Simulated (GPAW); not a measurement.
```
! title: A GW chain in GPAW: CsPbF3 (Pm-3m)
! method: DFT, LDA, plane waves, PAW (and 1 further level or step)
! program: GPAW 26.7.0
! settings of one run: cutoff 600 eV, GPAW PAW setups 1.2.1 data release, 2×2×2 k-mesh, nbands 139
! cost: 3 runs, 42 s in all on 4 MPI ranks of Arm Neoverse V2, shared host (the runs of this entry)
! notes: The cell and positions come from the Crystallography Open Database and are kept as given unless a step says otherwise. Limits: no spin-orbit coupling. Bands and cutoff are finite, so the gap is not at the basis limit. The miss can reach some tenths of an eV and take either sign; the mesh is an error of its own. The 2×2×2 mesh is coarse for this cell, which bears on the long-range parts of exchange and screening.
! LDA gap: 2.39 eV, direct
! G0W0 gap on the mesh: 4.02 eV
! GW settings: 2×2×2 mesh, 129 bands, screening to 65 eV, Godby-Needs plasmon pole
! known limits: not at the basis limit; no spin-orbit coupling; coarse k mesh
CELL_PARAMETERS angstrom
4.77480 0.00000 0.00000
0.00000 4.77480 0.00000
0.00000 0.00000 4.77480
ATOMIC_POSITIONS crystal
Cs 0.50000 0.50000 0.50000
Pb 0.00000 0.00000 0.00000
F 0.50000 0.00000 0.00000
F 0.00000 0.50000 0.00000
F 0.00000 0.00000 0.50000
```

[Paths, hosts, dates, memory and timing lines, banners, echoed tables and standing remarks are left out of the program output.]

[Logs are printed without paths, hosts, clocks, repeated set-up lines and the standing remarks that a program may print on its own settings, such as how far it seeks lower states.]

[Runs of the session that timed out or met a known fault of the program may be left out.]

[Hosts, paths, dates, database ids (printed as entryN), source tags and the programs' standing remarks are cut or masked in the printed files.]
